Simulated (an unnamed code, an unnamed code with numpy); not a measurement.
# Th3N4: photoexcited carriers and the lattice

Aim: how do the phonons, stress and gap of Th3N4 respond when electrons are lifted over the gap?

Program: the unnamed code. Level of theory: DFT PBEsol, scalar-relativistic, plane waves, PAW. Results are calculated unless marked as measured.

Most raw output is cut from this account.

## Step 1: Starting point

The structure is trigonal, space group R-3m (No. 166). Conventional cell: a = 3.875 Å, b = 3.875 Å, c = 27.390 Å, α = 90.00°, β = 90.00°, γ = 120.00°. Th has 6 N at 2.53 Å nearest. Nearest to Th lie 7 N at 2.31 to 2.91 Å. Nearest to N lie 6 Th at 2.53 to 2.91 Å. Nearest to N lie 4 Th at 2.31 to 2.47 Å. Farther neighbours and most contacts between anions are not listed.

Coordinates:

```xyz
7
Lattice="1.9375 1.1186 9.1300 -1.9375 1.1186 9.1300 0.0000 -2.2372 9.1300" Properties=species:S:1:pos:R:3 pbc="T T T"
Th    1.9375    1.1186    9.1300
Th    0.0000    0.0000    6.0833
Th    0.0000    0.0000   21.3067
N     0.0000    0.0000   10.3151
N     0.0000    0.0000   17.0749
N     0.0000    0.0000    3.6155
N     0.0000    0.0000   23.7745
```

## Step 2: The cell as tabulated

The cell keeps its given size, so that the results do not carry the functional's error in volume. The ions relax in it.

Input file input.yaml:

```yaml
crystal:
  lattice:
    - [1.9375, 1.118616, 9.13]
    - [-1.9375, 1.118616, 9.13]
    - [0.0, -2.237232, 9.13]
  atoms:
    - { symbol: Th, position: [1.0, 0.0, 0.0] }
    - { symbol: Th, position: [0.2221, 0.2221, 0.2221] }
    - { symbol: Th, position: [0.7779, 0.7779, 0.7779] }
    - { symbol: "N", position: [0.3766, 0.3766, 0.3766] }
    - { symbol: "N", position: [0.6234, 0.6234, 0.6234] }
    - { symbol: "N", position: [0.132, 0.132, 0.132] }
    - { symbol: "N", position: [0.868, 0.868, 0.868] }
kpoints:
  mp_grid: { grid: [9, 9, 9] }
hamiltonian:
  xc: pbesol
scf:
  occupations: { method: gaussian, width: 0.02 }
output:
  forces: true
  stress: true
  eigenvalues: true
  populations: true
  write_density: true
  write_potential: true
  elf: true
  volumetric_format: npy
relax:
  adjacent_minimum: "off"
  f_tol: 0.001
  max_steps: 60
```

Command:

```sh
$ dft run input.yaml --threads 4 --pin off --max-ram 9216MiB --backend cpu --events-out ev --progress --plain --runs-dir out
```

Run time: 37 s. Hardware: 4 threads of Arm Neoverse V2, shared host; peak memory 0.65 GiB.

The steps of the relaxation:

```
step  energy less that of the first step (eV)  largest force component (eV/Å)
   1                                   0.0000                          0.1497
   2                                  -0.0011                          0.1558
   3                                  -0.0039                          0.0490
   4                                  -0.0039                          0.0765
   5                                  -0.0042                          0.0055
   6                                  -0.0042                          0.0002
   7                                  -0.0042                          0.0002
```

The run keeps the 12 symmetry operations that it works with, so distortions that break them were not tested.

The atoms that moved most (Å):

| atom | dx | dy | dz | length |
| --- | --- | --- | --- | --- |
| N7 | 0.000 | 0.000 | -0.020 | 0.020 |
| N6 | 0.000 | 0.000 | 0.020 | 0.020 |
| Th3 | 0.000 | 0.000 | 0.010 | 0.010 |
| Th2 | 0.000 | 0.000 | -0.010 | 0.010 |
| N5 | 0.000 | 0.000 | -0.007 | 0.007 |
| N4 | 0.000 | 0.000 | 0.007 | 0.007 |

Final coordinates:

```xyz
7
Lattice="1.9375 1.1186 9.1300 -1.9375 1.1186 9.1300 0.0000 -2.2372 9.1300" Properties=species:S:1:pos:R:3 pbc="T T T"
Th    1.9375    1.1186    9.1300
Th    0.0000    0.0000    6.0735
Th    0.0000    0.0000   21.3165
N     0.0000    0.0000   10.3222
N     0.0000    0.0000   17.0678
N     0.0000    0.0000    3.6360
N     0.0000    0.0000   23.7540
```

This step gave:

| Quantity | Value |
| --- | --- |
| free energy | -40694.0228 eV |
| pressure | -3.998 GPa |
| energy per atom | -5813.4318 eV |
| volume per atom | 16.96 Å³/atom |
| VBM k | 0, 0.3333, -0.3333 |
| CBM k | 0.1111, -0.3333, -0.3333 |
| gap on the ground-state mesh | 1.408 eV |
| direct gap on the ground-state mesh | 1.837 eV |

Electrostatic potential energy in the ac plane of the conventional cell at fractional y = 0.000, with atoms of Th and N within 0.2 Å of it. With pseudopotentials it is smooth inside the atoms' cores, unlike the true potential.

Ten even steps from '0' (-60 eV) to '9' (17 eV), each cell a mean:
```
23478999998632
99999999999999
67999888889987
46899999999975
44689999998754
00258999997410
88999999999988
99999888899999
56899988899976
67999999999986
99999888889999
99999999999999
99999999999999
99999888889999
46899999999975
67999888899987
99999988899999
77899999999887
00158999997300
56789999999865
35899999999964
88999888889998
99999999999999
11368999997521
```
Columns run along a (3.9 Å; values clipped at the 3rd and 97th percentile), rows up along c (27.4 Å), edges of the conventional cell, whose origin can differ from the input's. Atoms in or near the plane, at fractional coordinates: Th at (0.00, 0.00), Th at (0.00, 0.22), Th at (0.00, 0.78), N at (0.00, 0.38), N at (0.00, 0.62), N at (0.00, 0.13), N at (0.00, 0.87).

Valence density in the ac plane of the conventional cell at fractional y = 0.000, with atoms of Th and N within 0.2 Å of it. It is the smooth field of the valence electrons, not physical close to the nuclei.

Ten even steps from '0' (0.0 e/Å³) to '9' (2.7 e/Å³), each cell a mean:
```
34321000001333
00000000000000
54210111110134
86310000000247
33210000001233
34531000002443
10000000000001
00000111100000
75310000000146
64210000000135
00000111110000
00000001000000
00000011100000
00000111100000
86310000000247
54210011100134
00000011100000
11100000000011
34531000002453
33210000000123
98410000001259
32100111100123
00000000000000
34421000001344
```
Columns run along a (3.9 Å), rows up along c (27.4 Å), edges of the conventional cell, whose origin can differ from the input's. Atoms in or near the plane, at fractional coordinates: Th at (0.00, 0.00), Th at (0.00, 0.22), Th at (0.00, 0.78), N at (0.00, 0.38), N at (0.00, 0.62), N at (0.00, 0.13), N at (0.00, 0.87).

ELF in the ac plane of the conventional cell at fractional y = 0.000, with atoms of Th and N within 0.2 Å of it. It is the smooth field of the valence electrons, not physical close to the nuclei.

Values, 24 rows by 14 columns, each cell a mean:
```
0.51 0.57 0.62 0.50 0.28 0.25 0.34 0.38 0.31 0.24 0.37 0.57 0.62 0.53
0.21 0.18 0.12 0.11 0.17 0.27 0.34 0.36 0.32 0.23 0.14 0.11 0.14 0.20
0.63 0.66 0.58 0.35 0.23 0.32 0.48 0.53 0.41 0.24 0.24 0.46 0.63 0.65
0.50 0.63 0.68 0.52 0.26 0.16 0.17 0.19 0.15 0.17 0.36 0.62 0.69 0.58
0.51 0.53 0.51 0.36 0.21 0.27 0.45 0.52 0.37 0.21 0.25 0.43 0.53 0.52
0.29 0.46 0.72 0.67 0.35 0.17 0.19 0.22 0.17 0.20 0.50 0.74 0.64 0.37
0.32 0.30 0.26 0.21 0.22 0.28 0.35 0.36 0.33 0.26 0.20 0.23 0.28 0.31
0.23 0.18 0.13 0.12 0.18 0.27 0.35 0.37 0.32 0.23 0.14 0.11 0.15 0.21
0.60 0.68 0.66 0.47 0.28 0.23 0.28 0.30 0.25 0.22 0.34 0.56 0.69 0.64
0.61 0.67 0.66 0.51 0.30 0.16 0.11 0.10 0.12 0.20 0.39 0.59 0.68 0.65
0.16 0.13 0.10 0.11 0.17 0.27 0.34 0.36 0.32 0.24 0.14 0.10 0.11 0.15
0.04 0.05 0.07 0.11 0.15 0.18 0.21 0.22 0.20 0.17 0.13 0.09 0.06 0.05
0.04 0.05 0.07 0.11 0.16 0.21 0.24 0.25 0.23 0.19 0.14 0.09 0.06 0.05
0.24 0.20 0.14 0.12 0.17 0.25 0.32 0.34 0.29 0.21 0.13 0.12 0.17 0.23
0.56 0.68 0.73 0.59 0.35 0.16 0.09 0.08 0.11 0.23 0.45 0.66 0.72 0.62
0.64 0.66 0.58 0.38 0.23 0.24 0.33 0.36 0.30 0.23 0.28 0.48 0.63 0.66
0.16 0.13 0.11 0.12 0.18 0.27 0.33 0.35 0.31 0.24 0.16 0.11 0.11 0.14
0.42 0.41 0.35 0.26 0.21 0.26 0.31 0.33 0.29 0.23 0.21 0.30 0.38 0.41
0.22 0.42 0.72 0.70 0.37 0.19 0.24 0.28 0.21 0.23 0.52 0.75 0.61 0.30
0.55 0.53 0.45 0.29 0.17 0.24 0.41 0.47 0.34 0.20 0.21 0.37 0.50 0.55
0.49 0.66 0.75 0.58 0.28 0.17 0.22 0.24 0.20 0.20 0.40 0.67 0.73 0.57
0.63 0.61 0.49 0.28 0.18 0.28 0.44 0.49 0.39 0.24 0.20 0.37 0.55 0.63
0.24 0.20 0.15 0.13 0.20 0.31 0.39 0.41 0.36 0.26 0.15 0.13 0.17 0.23
0.43 0.52 0.67 0.58 0.32 0.22 0.27 0.30 0.24 0.22 0.43 0.65 0.62 0.46
```
Columns run along a (3.9 Å), rows up along c (27.4 Å), edges of the conventional cell, whose origin can differ from the input's. Atoms in or near the plane, at fractional coordinates: Th at (0.00, 0.00), Th at (0.00, 0.22), Th at (0.00, 0.78), N at (0.00, 0.38), N at (0.00, 0.62), N at (0.00, 0.13), N at (0.00, 0.87).

## Step 3: Ground state, excited electrons 0 e/cell

A self-consistent run at this geometry gives its density, potential and energy.

Input file input.yaml:

```yaml
crystal:
  lattice:
    - [1.9374998731, 1.1186160733, 9.13]
    - [-1.9374998731, 1.1186160733, 9.13]
    - [0.0, -2.2372321466, 9.13]
  atoms:
    - { symbol: Th, position: [1.0, 0.0, 0.0] }
    - { symbol: Th, position: [0.2217405447, 0.2217405447, 0.2217405447] }
    - { symbol: Th, position: [0.7782594553, 0.7782594553, 0.7782594553] }
    - { symbol: "N", position: [0.3768617915, 0.3768617915, 0.3768617915] }
    - { symbol: "N", position: [0.6231382085, 0.6231382085, 0.6231382085] }
    - { symbol: "N", position: [0.1327483166, 0.1327483166, 0.1327483166] }
    - { symbol: "N", position: [0.8672516834, 0.8672516834, 0.8672516834] }
kpoints:
  mp_grid: { grid: [9, 9, 9] }
hamiltonian:
  xc: pbesol
scf:
  occupations: { method: fermi_dirac, width: 0.026 }
  n_extra_bands: 13
output:
  forces: true
  stress: true
  eigenvalues: true
  populations: true
```

Run time: 7.4 s. Hardware: 4 threads; peak memory 0.65 GiB; 29 s of CPU time.

At this level the gap is 1.41 eV on the k-mesh of the self-consistent run, which can miss the band edges.

## Step 4: Phonons, excited electrons 0 e/cell

The force constants come from forces on displaced atoms.

Changes to input.yaml since step 3:

```diff
@@ -21,5 +21,5 @@
 output:
-  forces: true
-  stress: true
   eigenvalues: true
-  populations: true
+phonons:
+  method: fd
+  supercell: [1, 1, 1]
```

The job ended after 2.2 min (4 threads; peak memory 1.2 GiB; 8.8 min of CPU time).

This step gave:

* point group: -3m

## Step 5: Self-consistent run, excited carriers

Changes to input.yaml since step 4:

```diff
@@ -18,8 +18,8 @@
 scf:
-  occupations: { method: fermi_dirac, width: 0.026 }
+  occupations: { method: fermi_dirac, width: 0.026, conduction_electrons: 0.07 }
   n_extra_bands: 13
 output:
+  forces: true
+  stress: true
   eigenvalues: true
-phonons:
-  method: fd
-  supercell: [1, 1, 1]
+  populations: true
```

It took 8.3 s on 4 threads; peak memory 0.63 GiB.

The largest force, 0.20 eV/Å, shows that the atoms would still move at this level, mesh and basis.

## Step 6: Phonons, excited electrons 0.07 e/cell

Changes to input.yaml since step 5:

```diff
@@ -21,5 +21,5 @@
 output:
-  forces: true
-  stress: true
   eigenvalues: true
-  populations: true
+phonons:
+  method: fd
+  supercell: [1, 1, 1]
```

It took 2.4 min on 4 threads; peak memory 1.2 GiB; 9.4 min of CPU time.

## Step 7: Self-consistent run, excited carriers

Changes to input.yaml since step 6:

```diff
@@ -18,8 +18,8 @@
 scf:
-  occupations: { method: fermi_dirac, width: 0.026, conduction_electrons: 0.07 }
+  occupations: { method: fermi_dirac, width: 0.026, conduction_electrons: 0.28 }
   n_extra_bands: 13
 output:
+  forces: true
+  stress: true
   eigenvalues: true
-phonons:
-  method: fd
-  supercell: [1, 1, 1]
+  populations: true
```

Run time: 8.8 s. Hardware: 4 threads; peak memory 0.63 GiB; 34 s of CPU time.

## Step 8: Phonons, excited electrons 0.28 e/cell

Changes to input.yaml since step 7:

```diff
@@ -21,5 +21,5 @@
 output:
-  forces: true
-  stress: true
   eigenvalues: true
-  populations: true
+phonons:
+  method: fd
+  supercell: [1, 1, 1]
```

Wall time 2.5 min (4 threads); peak memory 1.2 GiB; 10 min of CPU time.

## Step 9: The series

This step: DFT PBEsol, scalar-relativistic, plane waves, PAW (unnamed code with numpy post-processing).

At the cell of the ground state; adiabatic phonons, no LO-TO term. Series, by row:

```csv
x electrons a cell held in the conduction bands (e/cell),carriers (cm^-3),pressure change (GPa),gap between the band sets (eV),Fermi level - valence top (eV),largest force component (eV/Å),highest Γ mode (cm⁻¹),lowest optical Γ mode (cm⁻¹),lowest mode off Γ (cm⁻¹)
0,0,0,1.408,-,2.00e-4,523.2,59.3,-
0.07,5.90e20,-0.113,1.471,-,0.1996,497.2,59.2,-
0.28,2.36e21,-0.367,1.608,-,0.6885,468.4,58.7,-
```

Table of frequency by x electrons a cell held in the conduction bands:

```csv
x electrons a cell held in the conduction bands (e/cell),highest Γ mode (cm⁻¹),lowest optical Γ mode (cm⁻¹)
0.000,523,59.3
0.070,497,59.2
0.280,468,58.7
```

## Step 10: Results

| Item | Value |
| --- | --- |
| x electrons a cell held in the conduction bands (e/cell), first and last | 0 and 0.28 |
| carriers (cm^-3), first and last | 0 and 2.36e21 |
| pressure change (GPa), first and last | 0 and -0.367 |
| gap between the band sets (eV), first and last | 1.408 and 1.608 |
| largest force component (eV/Å), first and last | 2.00e-4 and 0.6885 |
| highest Γ mode (cm⁻¹), first and last | 523.2 and 468.4 |
| lowest optical Γ mode (cm⁻¹), first and last | 59.3 and 58.7 |

What this shows: With 0.28 excited electrons a cell the highest zone-centre frequency falls by 10.5 %. The highest zone-centre frequency goes from 523 to 468 cm⁻¹ at the last point. At the last point the carriers lower the mean pressure on the clamped cell by 0.4 GPa. Frequencies are ranked by size, not followed by pattern, so where modes cross a single mode can soften far more than these figures show. In the members of the series only the zone centre was solved for the phonons. The ions stay at their ground-state places. The gap column is the Kohn–Sham value and leaves out the change in screened exchange among the carriers. Electrons and holes keep separate Fermi levels, as after a light pulse and before recombination. Spin–orbit coupling is left out, which can shift and split bands of the heavier elements.

[Launcher and loader lines and one remark on files are left out of these logs.]

[Logs are printed without paths, hosts, clocks, repeated set-up lines and the standing remarks that a program may print on its own settings, such as how far it seeks lower states.]

[Hosts, paths, dates, database ids (printed as entryN), source tags and the programs' standing remarks are cut or masked in the printed files.]
